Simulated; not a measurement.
# Collinear magnetic orders of PrSi

Does PrSi prefer parallel or opposed moments?

Calculated with an electronic-structure code; PBE with U = 6 eV on Pr f; plane-wave spin-polarised DFT, collinear, default PAW files, self-consistent single point.

**Measured values to reproduce.**

For PrSi, FeB-type orthorhombic (Czochralski-grown single crystal, 2 K), “Anisotropic magnetic properties and giant magnetocaloric effect of PrSi single crystal” (2014, arxiv:1402.0095) gives, by isothermal magnetisation: moment (saturation moment per Pr along [010]) 2.88 μB [in-field saturation moment along the easy axis; total 4f moment including orbital part].

This is a report of a sequence of runs, with most program output left out.

In doubt: a part-filled 4f shell, where there is one, can sit in one of many states (steps 2, 3), so energies may not be the lowest and differences between runs may mislead.

## Step 1: The structure

Symmetry: Pnma, No. 62, orthorhombic system. The conventional cell has a = 8.357 Å, b = 3.962 Å, c = 5.990 Å, α = 90.00°, β = 90.00°, γ = 90.00°. Nearest to Pr lie 7 Si at 3.11 to 3.28 Å. Nearest to Si lie 2 Si at 2.51 Å and 7 Pr at 3.11 to 3.28 Å. Farther neighbours are not listed.

## Step 2: Run 1 (ferro ++++)

The first start has every moment pointing the same way.

input.yaml

```yaml
crystal:
  lattice:
    - [8.35708947, 0.0, 0.0]
    - [0.0, 3.96197134, 0.0]
    - [0.0, 0.0, 5.99039537]
  atoms:
    - { symbol: Pr, position: [0.67923782, 0.25, 0.38664707], spin: 2.0 }
    - { symbol: Pr, position: [0.32076218, 0.75, 0.61335293], spin: 2.0 }
    - { symbol: Pr, position: [0.82076218, 0.75, 0.88664707], spin: 2.0 }
    - { symbol: Pr, position: [0.17923782, 0.25, 0.11335293], spin: 2.0 }
    - { symbol: Si, position: [0.53448794, 0.25, 0.88103558] }
    - { symbol: Si, position: [0.46551206, 0.75, 0.11896442] }
    - { symbol: Si, position: [0.96551206, 0.75, 0.38103558] }
    - { symbol: Si, position: [0.03448794, 0.25, 0.61896442] }
magnetization:
  spin_polarized: true
kpoints:
  mp_grid: { grid: [4, 8, 6] }
hamiltonian:
  xc: pbe
  hubbard: { sites: [{ species: Pr, l: f, u_eff: 6.0 }] }
scf:
  occupations: { method: fermi_dirac, width: 0.1 }
checkpoint:
  write: ground.run
  compress: false
  write_wavefunctions: false
  write_every: 100000
output:
  write_density: true
  write_potential: true
  elf: true
  volumetric_format: npy
```

Started as:

```bash
$ dft run input.yaml --threads 4 --pin off --max-ram 8192MiB --backend cpu --events-out ev --progress --plain --runs-dir out
```

Elapsed: 2.5 min, on 4 threads of Arm Neoverse V2, shared host; peak memory 1.8 GiB.

Site moment by atom:

```csv
atom,site moment (μB)
Pr1,2.07
Pr2,2.07
Pr3,2.07
Pr4,2.07
Si5,-0.02
Si6,-0.02
Si7,-0.02
Si8,-0.02
```

The run ends ferromagnetic, with moments up to 2.07 μB.

Spin density in the ac plane at fractional y = 0.250, with atoms of Pr and Si within 0.2 Å of it.

Values in e/Å³, 9 rows by 16 columns, each cell a mean:
```
0.0 0.0 0.0 0.0 0.0 0.0 0.0 0.0 0.0 0.0 0.0 0.0 0.0 0.0 0.0 0.0
0.0 0.0 0.0 0.0 0.0 0.0 0.0 0.0 0.0 0.0 0.0 0.0 0.0 0.0 0.0 0.0
0.0 0.0 0.0 0.0 0.0 0.0 0.0 0.0 0.0 0.0 0.0 0.0 0.0 0.0 0.0 0.0
0.0 0.0 0.0 0.0 0.0 0.0 0.0 0.0 0.0 0.0 0.0 0.0 0.0 0.0 0.0 0.0
0.0 0.0 0.0 0.0 0.0 0.0 0.0 0.0 0.0 0.0 0.6 0.7 0.1 0.0 0.0 0.0
0.0 0.0 0.0 0.0 0.0 0.0 0.0 0.0 0.0 0.1 1.9 2.1 0.2 0.0 0.0 0.0
0.0 0.0 0.1 0.2 0.0 0.0 0.0 0.0 0.0 0.0 0.2 0.3 0.0 0.0 0.0 0.0
0.0 0.1 1.6 1.8 0.2 0.0 0.0 0.0 0.0 0.0 0.0 0.0 0.0 0.0 0.0 0.0
0.0 0.1 1.0 1.1 0.1 0.0 0.0 0.0 0.0 0.0 0.0 0.0 0.0 0.0 0.0 0.0
```
Columns run along a (8.4 Å), rows up along c (6.0 Å). Atoms in or near the plane, at fractional coordinates: Pr at (0.68, 0.39), Pr at (0.18, 0.11), Si at (0.53, 0.88), Si at (0.03, 0.62).

Valence density in the ac plane at fractional y = 0.250, with atoms of Pr and Si within 0.2 Å of it. It is the smooth field of the valence electrons, not physical close to the nuclei.

Ten even steps from '0' (0.1 e/Å³) to '9' (2.6 e/Å³), each cell a mean:
```
00123210001000100000000
00000000001000100000000
00000000001000100000000
11100000001111100000001
00110000000000000000001
00010000000000000000011
00110000000000111000000
00100000000001466310001
00000000000003899820000
00000000000015956930000
00000000000003899820000
00134310000001477410000
01599830000000111100000
02786961000000000000000
02786961000000000000000
01489830000011000000000
```
Columns run along a (8.4 Å), rows up along c (6.0 Å). Atoms in or near the plane, at fractional coordinates: Pr at (0.68, 0.39), Pr at (0.18, 0.11), Si at (0.53, 0.88), Si at (0.03, 0.62).

ELF in the ac plane at fractional y = 0.250, with atoms of Pr and Si within 0.2 Å of it. It is the smooth field of the valence electrons, not physical close to the nuclei.

Values, 9 rows by 16 columns, each cell a mean:
```
0.27 0.26 0.45 0.40 0.26 0.27 0.63 0.52 0.30 0.46 0.82 0.70 0.34 0.20 0.29 0.40
0.78 0.66 0.45 0.26 0.23 0.49 0.78 0.73 0.51 0.60 0.83 0.66 0.32 0.27 0.53 0.76
0.59 0.67 0.82 0.63 0.32 0.32 0.60 0.81 0.82 0.75 0.58 0.35 0.26 0.48 0.77 0.78
0.33 0.46 0.82 0.70 0.33 0.19 0.30 0.46 0.37 0.25 0.32 0.27 0.19 0.32 0.68 0.53
0.48 0.62 0.73 0.58 0.36 0.31 0.35 0.25 0.16 0.60 0.80 0.77 0.69 0.18 0.36 0.52
0.33 0.28 0.22 0.19 0.19 0.31 0.42 0.22 0.23 0.76 0.64 0.60 0.79 0.24 0.16 0.30
0.11 0.37 0.62 0.72 0.47 0.14 0.24 0.21 0.12 0.49 0.72 0.79 0.57 0.15 0.21 0.21
0.21 0.75 0.68 0.65 0.77 0.23 0.15 0.27 0.26 0.21 0.20 0.23 0.19 0.27 0.40 0.22
0.18 0.67 0.77 0.75 0.76 0.19 0.29 0.49 0.52 0.62 0.65 0.50 0.35 0.34 0.38 0.23
```
Columns run along a (8.4 Å), rows up along c (6.0 Å). Atoms in or near the plane, at fractional coordinates: Pr at (0.68, 0.39), Pr at (0.18, 0.11), Si at (0.53, 0.88), Si at (0.03, 0.62).

## Step 3: Order 2, typed as antiferro +−−+

Opposed moments come next; the k mesh has the same density, so that energies compare.

To compare like with like, the orbital state of the lowest run so far is carried over.

input.yaml

```yaml
crystal:
  lattice:
    - [8.35708947, 0.0, 0.0]
    - [0.0, 3.96197134, 0.0]
    - [0.0, 0.0, 5.99039537]
  atoms:
    - { symbol: Pr, position: [0.67923782, 0.25, 0.38664707], spin: 2.0 }
    - { symbol: Pr, position: [0.32076218, 0.75, 0.61335293], spin: -2.0 }
    - { symbol: Pr, position: [0.82076218, 0.75, 0.88664707], spin: -2.0 }
    - { symbol: Pr, position: [0.17923782, 0.25, 0.11335293], spin: 2.0 }
    - { symbol: Si, position: [0.53448794, 0.25, 0.88103558] }
    - { symbol: Si, position: [0.46551206, 0.75, 0.11896442] }
    - { symbol: Si, position: [0.96551206, 0.75, 0.38103558] }
    - { symbol: Si, position: [0.03448794, 0.25, 0.61896442] }
magnetization:
  spin_polarized: true
kpoints:
  mp_grid: { grid: [4, 8, 6] }
hamiltonian:
  xc: pbe
  hubbard:
    occupation_matrices:
      a0_more:
        matrix:
          - [0.1327, 0.2242, -0.1615, -0.0291, 0.0382, 0.0969, -0.1394]
          - [0.2242, 0.4265, -0.2033, -0.059, 0.0227, 0.1769, -0.3335]
          - [-0.1615, -0.2033, 0.6476, 0.0092, -0.2845, -0.1224, -0.242]
          - [-0.0291, -0.059, 0.0092, 0.0152, 0.0062, -0.0241, 0.0611]
          - [0.0382, 0.0227, -0.2845, 0.0062, 0.1442, 0.0283, 0.1824]
          - [0.0969, 0.1769, -0.1224, -0.0241, 0.0283, 0.0836, -0.112]
          - [-0.1394, -0.3335, -0.242, 0.0611, 0.1824, -0.112, 0.5667]
      a0_less:
        matrix:
          - [0.0062, -0.0008, 0.0, -0.0001, -0.0002, -0.0007, 0.0001]
          - [-0.0008, 0.0052, 0.0001, -0.0002, 0.0, 0.0012, 0.0001]
          - [0.0, 0.0001, 0.0033, 0.0, -0.0003, 0.0001, -0.0012]
          - [-0.0001, -0.0002, 0.0, 0.0041, -0.0001, -0.0011, 0.0]
          - [-0.0002, 0.0, -0.0003, -0.0001, 0.005, -0.0001, -0.0011]
          - [-0.0007, 0.0012, 0.0001, -0.0011, -0.0001, 0.0058, 0.0001]
          - [0.0001, 0.0001, -0.0012, 0.0, -0.0011, 0.0001, 0.0041]
      a1_more:
        matrix:
          - [0.1327, 0.2242, 0.1615, -0.0291, -0.0382, 0.0969, 0.1394]
          - [0.2242, 0.4265, 0.2033, -0.059, -0.0227, 0.1769, 0.3335]
          - [0.1615, 0.2033, 0.6476, -0.0092, -0.2845, 0.1224, -0.242]
          - [-0.0291, -0.059, -0.0092, 0.0152, -0.0062, -0.0241, -0.0611]
          - [-0.0382, -0.0227, -0.2845, -0.0062, 0.1442, -0.0283, 0.1824]
          - [0.0969, 0.1769, 0.1224, -0.0241, -0.0283, 0.0836, 0.112]
          - [0.1394, 0.3335, -0.242, -0.0611, 0.1824, 0.112, 0.5667]
      a1_less:
        matrix:
          - [0.0062, -0.0008, 0.0, -0.0001, 0.0002, -0.0007, -0.0001]
          - [-0.0008, 0.0052, -0.0001, -0.0002, 0.0, 0.0012, -0.0001]
          - [0.0, -0.0001, 0.0033, 0.0, -0.0003, -0.0001, -0.0012]
          - [-0.0001, -0.0002, 0.0, 0.0041, 0.0001, -0.0011, 0.0]
          - [0.0002, 0.0, -0.0003, 0.0001, 0.005, 0.0001, -0.0011]
          - [-0.0007, 0.0012, -0.0001, -0.0011, 0.0001, 0.0058, -0.0001]
          - [-0.0001, -0.0001, -0.0012, 0.0, -0.0011, -0.0001, 0.0041]
      a2_more:
        matrix:
          - [0.1327, -0.2242, -0.1615, -0.0291, -0.0382, -0.0969, -0.1394]
          - [-0.2242, 0.4265, 0.2033, 0.059, 0.0227, 0.1769, 0.3335]
          - [-0.1615, 0.2033, 0.6476, 0.0092, 0.2845, 0.1224, -0.242]
          - [-0.0291, 0.059, 0.0092, 0.0152, -0.0062, 0.0241, 0.0611]
          - [-0.0382, 0.0227, 0.2845, -0.0062, 0.1442, 0.0283, -0.1824]
          - [-0.0969, 0.1769, 0.1224, 0.0241, 0.0283, 0.0836, 0.112]
          - [-0.1394, 0.3335, -0.242, 0.0611, -0.1824, 0.112, 0.5667]
      a2_less:
        matrix:
          - [0.0062, 0.0008, 0.0, -0.0001, 0.0002, 0.0007, 0.0001]
          - [0.0008, 0.0052, -0.0001, 0.0002, 0.0, 0.0012, -0.0001]
          - [0.0, -0.0001, 0.0033, 0.0, 0.0003, -0.0001, -0.0012]
          - [-0.0001, 0.0002, 0.0, 0.0041, 0.0001, 0.0011, 0.0]
          - [0.0002, 0.0, 0.0003, 0.0001, 0.005, -0.0001, 0.0011]
          - [0.0007, 0.0012, -0.0001, 0.0011, -0.0001, 0.0058, -0.0001]
          - [0.0001, -0.0001, -0.0012, 0.0, 0.0011, -0.0001, 0.0041]
      a3_more:
        matrix:
          - [0.1327, -0.2242, 0.1615, -0.0291, 0.0382, -0.0969, 0.1394]
          - [-0.2242, 0.4265, -0.2033, 0.059, -0.0227, 0.1769, -0.3335]
          - [0.1615, -0.2033, 0.6476, -0.0092, 0.2845, -0.1224, -0.242]
          - [-0.0291, 0.059, -0.0092, 0.0152, 0.0062, 0.0241, -0.0611]
          - [0.0382, -0.0227, 0.2845, 0.0062, 0.1442, -0.0283, -0.1824]
          - [-0.0969, 0.1769, -0.1224, 0.0241, -0.0283, 0.0836, -0.112]
          - [0.1394, -0.3335, -0.242, -0.0611, -0.1824, -0.112, 0.5667]
      a3_less:
        matrix:
          - [0.0062, 0.0008, 0.0, -0.0001, -0.0002, 0.0007, -0.0001]
          - [0.0008, 0.0052, 0.0001, 0.0002, 0.0, 0.0012, 0.0001]
          - [0.0, 0.0001, 0.0033, 0.0, 0.0003, 0.0001, -0.0012]
          - [-0.0001, 0.0002, 0.0, 0.0041, -0.0001, 0.0011, 0.0]
          - [-0.0002, 0.0, 0.0003, -0.0001, 0.005, 0.0001, 0.0011]
          - [0.0007, 0.0012, 0.0001, 0.0011, 0.0001, 0.0058, 0.0001]
          - [-0.0001, 0.0001, -0.0012, 0.0, 0.0011, 0.0001, 0.0041]
    sites:
      - { site: 0, l: f, u_eff: 6.0, starting_ns: [{ spin: up, occupation_matrix: a0_more }, { spin: down, occupation_matrix: a0_less }] }
      - { site: 1, l: f, u_eff: 6.0, starting_ns: [{ spin: up, occupation_matrix: a1_less }, { spin: down, occupation_matrix: a1_more }] }
      - { site: 2, l: f, u_eff: 6.0, starting_ns: [{ spin: up, occupation_matrix: a2_less }, { spin: down, occupation_matrix: a2_more }] }
      - { site: 3, l: f, u_eff: 6.0, starting_ns: [{ spin: up, occupation_matrix: a3_more }, { spin: down, occupation_matrix: a3_less }] }
scf:
  occupations: { method: fermi_dirac, width: 0.1 }
  lower_state_search: "off"
checkpoint:
  write: ground.run
  compress: false
  write_wavefunctions: false
  write_every: 100000
```

It took 4.1 min on 4 threads; peak memory 2 GiB.

Site moment by atom:

```csv
atom,site moment (μB)
Pr1,2.01
Pr2,-2.01
Pr3,-2.01
Pr4,2.01
Si5,0.00
Si6,0.00
Si7,0.00
Si8,0.00
```

The run ends antiferromagnetic, with moments up to 2.01 μB, 4.59 meV an atom above the first run in free energy.

## Step 4: Run 3 (antiferro +−+−)

The shells start from the occupation matrices of the lowest run so far, in the hope that the orders share one orbital state.

Changes to input.yaml since step 3:

```diff
@@ -8,4 +8,4 @@
     - { symbol: Pr, position: [0.32076218, 0.75, 0.61335293], spin: -2.0 }
-    - { symbol: Pr, position: [0.82076218, 0.75, 0.88664707], spin: -2.0 }
-    - { symbol: Pr, position: [0.17923782, 0.25, 0.11335293], spin: 2.0 }
+    - { symbol: Pr, position: [0.82076218, 0.75, 0.88664707], spin: 2.0 }
+    - { symbol: Pr, position: [0.17923782, 0.25, 0.11335293], spin: -2.0 }
     - { symbol: Si, position: [0.53448794, 0.25, 0.88103558] }
@@ -97,4 +97,4 @@
       - { site: 1, l: f, u_eff: 6.0, starting_ns: [{ spin: up, occupation_matrix: a1_less }, { spin: down, occupation_matrix: a1_more }] }
-      - { site: 2, l: f, u_eff: 6.0, starting_ns: [{ spin: up, occupation_matrix: a2_less }, { spin: down, occupation_matrix: a2_more }] }
-      - { site: 3, l: f, u_eff: 6.0, starting_ns: [{ spin: up, occupation_matrix: a3_more }, { spin: down, occupation_matrix: a3_less }] }
+      - { site: 2, l: f, u_eff: 6.0, starting_ns: [{ spin: up, occupation_matrix: a2_more }, { spin: down, occupation_matrix: a2_less }] }
+      - { site: 3, l: f, u_eff: 6.0, starting_ns: [{ spin: up, occupation_matrix: a3_less }, { spin: down, occupation_matrix: a3_more }] }
 scf:
```

Elapsed: 4.2 min, on 4 threads; peak memory 1.6 GiB.

Residual by cycle:

cycle, log10 residual and a bar from the least value:
```
        1        0.1 ##############################
        4       -2.0 #######################
        8       -4.8 #############
       11       -7.4 ####
       14       -8.1 #
       18       -8.2 #
       21       -8.4 
       25       -8.5 
       28       -8.5 
       31       -7.3 ####
       35       -6.0 #########
       38       -8.3 #
```

The run was cut off at its time limit.

After 38 cycles the residual stands at 5.0e-9.

The program's message: “Error: SIGTERM received: cancelled by the caller after 38 completed SCF iterations”

## Step 5: Run 4 (antiferro q=(1/2,0,0) +−+−+−−+)

Wavevectors q are in fractions of the reciprocal vectors of the first cell as typed.

To compare like with like, the orbital state of the lowest run so far is carried over.

The cell is doubled to 16 atoms to hold this order.

Changes to input.yaml since step 4:

```diff
@@ -2,3 +2,3 @@
   lattice:
-    - [8.35708947, 0.0, 0.0]
+    - [16.71417894, 0.0, 0.0]
     - [0.0, 3.96197134, 0.0]
@@ -6,10 +6,18 @@
   atoms:
-    - { symbol: Pr, position: [0.67923782, 0.25, 0.38664707], spin: 2.0 }
-    - { symbol: Pr, position: [0.32076218, 0.75, 0.61335293], spin: -2.0 }
-    - { symbol: Pr, position: [0.82076218, 0.75, 0.88664707], spin: 2.0 }
-    - { symbol: Pr, position: [0.17923782, 0.25, 0.11335293], spin: -2.0 }
-    - { symbol: Si, position: [0.53448794, 0.25, 0.88103558] }
-    - { symbol: Si, position: [0.46551206, 0.75, 0.11896442] }
-    - { symbol: Si, position: [0.96551206, 0.75, 0.38103558] }
-    - { symbol: Si, position: [0.03448794, 0.25, 0.61896442] }
+    - { symbol: Pr, position: [0.33961891, 0.25, 0.38664707], spin: 2.0 }
+    - { symbol: Pr, position: [0.83961891, 0.25, 0.38664707], spin: -2.0 }
+    - { symbol: Pr, position: [0.16038109, 0.75, 0.61335293], spin: 2.0 }
+    - { symbol: Pr, position: [0.66038109, 0.75, 0.61335293], spin: -2.0 }
+    - { symbol: Pr, position: [0.41038109, 0.75, 0.88664707], spin: 2.0 }
+    - { symbol: Pr, position: [0.91038109, 0.75, 0.88664707], spin: -2.0 }
+    - { symbol: Pr, position: [0.08961891, 0.25, 0.11335293], spin: -2.0 }
+    - { symbol: Pr, position: [0.58961891, 0.25, 0.11335293], spin: 2.0 }
+    - { symbol: Si, position: [0.26724397, 0.25, 0.88103558] }
+    - { symbol: Si, position: [0.76724397, 0.25, 0.88103558] }
+    - { symbol: Si, position: [0.23275603, 0.75, 0.11896442] }
+    - { symbol: Si, position: [0.73275603, 0.75, 0.11896442] }
+    - { symbol: Si, position: [0.48275603, 0.75, 0.38103558] }
+    - { symbol: Si, position: [0.98275603, 0.75, 0.38103558] }
+    - { symbol: Si, position: [0.01724397, 0.25, 0.61896442] }
+    - { symbol: Si, position: [0.51724397, 0.25, 0.61896442] }
 magnetization:
@@ -17,3 +25,3 @@
 kpoints:
-  mp_grid: { grid: [4, 8, 6] }
+  mp_grid: { grid: [2, 8, 6] }
 hamiltonian:
@@ -96,5 +104,9 @@
       - { site: 0, l: f, u_eff: 6.0, starting_ns: [{ spin: up, occupation_matrix: a0_more }, { spin: down, occupation_matrix: a0_less }] }
-      - { site: 1, l: f, u_eff: 6.0, starting_ns: [{ spin: up, occupation_matrix: a1_less }, { spin: down, occupation_matrix: a1_more }] }
-      - { site: 2, l: f, u_eff: 6.0, starting_ns: [{ spin: up, occupation_matrix: a2_more }, { spin: down, occupation_matrix: a2_less }] }
-      - { site: 3, l: f, u_eff: 6.0, starting_ns: [{ spin: up, occupation_matrix: a3_less }, { spin: down, occupation_matrix: a3_more }] }
+      - { site: 1, l: f, u_eff: 6.0, starting_ns: [{ spin: up, occupation_matrix: a0_less }, { spin: down, occupation_matrix: a0_more }] }
+      - { site: 2, l: f, u_eff: 6.0, starting_ns: [{ spin: up, occupation_matrix: a1_more }, { spin: down, occupation_matrix: a1_less }] }
+      - { site: 3, l: f, u_eff: 6.0, starting_ns: [{ spin: up, occupation_matrix: a1_less }, { spin: down, occupation_matrix: a1_more }] }
+      - { site: 4, l: f, u_eff: 6.0, starting_ns: [{ spin: up, occupation_matrix: a2_more }, { spin: down, occupation_matrix: a2_less }] }
+      - { site: 5, l: f, u_eff: 6.0, starting_ns: [{ spin: up, occupation_matrix: a2_less }, { spin: down, occupation_matrix: a2_more }] }
+      - { site: 6, l: f, u_eff: 6.0, starting_ns: [{ spin: up, occupation_matrix: a3_less }, { spin: down, occupation_matrix: a3_more }] }
+      - { site: 7, l: f, u_eff: 6.0, starting_ns: [{ spin: up, occupation_matrix: a3_more }, { spin: down, occupation_matrix: a3_less }] }
 scf:
```

Elapsed: 4.3 min, on 4 threads; peak memory 3.4 GiB.

Residual by cycle:

cycle, log10 residual and a bar from the least value:
```
        1        0.4 ##############################
        3       -1.3 ########################
        5       -2.8 ###################
        8       -4.3 ##############
       10       -5.7 #########
       12       -7.0 #####
       14       -7.5 ###
       16       -7.9 ##
       18       -8.1 #
       21       -8.0 #
       23       -8.0 #
       25       -8.3
```

The run was cut off at its time limit.

After 25 cycles the residual stands at 4.8e-9.

The program's message: “Error: SIGTERM received: cancelled by the caller after 25 completed SCF iterations”

## Step 6: Energies of the orders

Lowest of the starts tried; no proof of the ground state. Ranking, by row:

```csv
typed order,final state,order kept,energy over the lowest (meV an atom),energy (meV a magnetic atom),largest moment (μB),net moment (μB a cell),atoms
ferro ++++,ferromagnetic,yes,0,0,2.069,9.09,8
antiferro +--+,antiferromagnetic,yes,4.586,9.171,2.007,0,8
```

## Step 7: Results

```json
{
 "lowest state found": "ferromagnetic (typed ferro ++++)",
 "largest site moment in that state": "2.07 μB",
 "net moment a cell in that state": "9.09 μB",
 "next state": "antiferromagnetic, 9.17 meV a magnetic atom higher"
}
```

In words: Of the runs that finished, the ferromagnetic state from the start «ferro ++++» lies lowest, with moments up to 2.07 μB, 9.2 meV a magnetic atom below the next, an antiferromagnetic state. The moments on Pr change by no more than 3 % between the orders, so they keep their size. Not in the ranking, since the run did not finish: «antiferro +−+−» and «antiferro q=(1/2,0,0) +−+−+−−+».

**Limits.** Only free energies at a smearing of 0.1 eV are compared; with states at the Fermi level the differences shift at zero width. Only 2 distinct end states were reached, which is no proof of the ground state: further patterns and wavevectors are not in the ranking. Computed site moments are spin alone, and a bulk measurement is set against the net moment of the parallel state; measured ones hold the orbital part as well. The cell is a computed entry of a database, at its computed volume; whether it is the phase that this substance takes at low temperature was not checked, so the results belong to this structure alone. Open f shells have many stationary orbital fillings and no spin–orbit coupling acts here, so the state need not be the lowest and spin-only moments miss the orbital part.

Computed beside measured:

| quantity | measured | PBE with U = 6 eV on Pr f |
| --- | --- | --- |
| moment (net of the parallel state, a Pr) (μB) | 2.88 | 2.27 (-21.1 %) |

Measured values from arxiv:1402.0095 (2014).

Verdict: The moment is off by -21.1 %. No cell relaxation is part of this session.

[Logs and program files are shortened in this print: banners, set-up blocks, solver, clock and traceback lines can be left out without a mark of their own.]

[Logs are printed without paths, hosts, clocks, repeated set-up lines and the standing remarks that a program may print on its own settings, such as how far it seeks lower states.]

[Hosts, paths, dates, database ids (printed as entryN), source tags and the programs' standing remarks are cut or masked in the printed files.]

[Where a cell is said to come from a database of computed structures, the database is the Materials Project.]
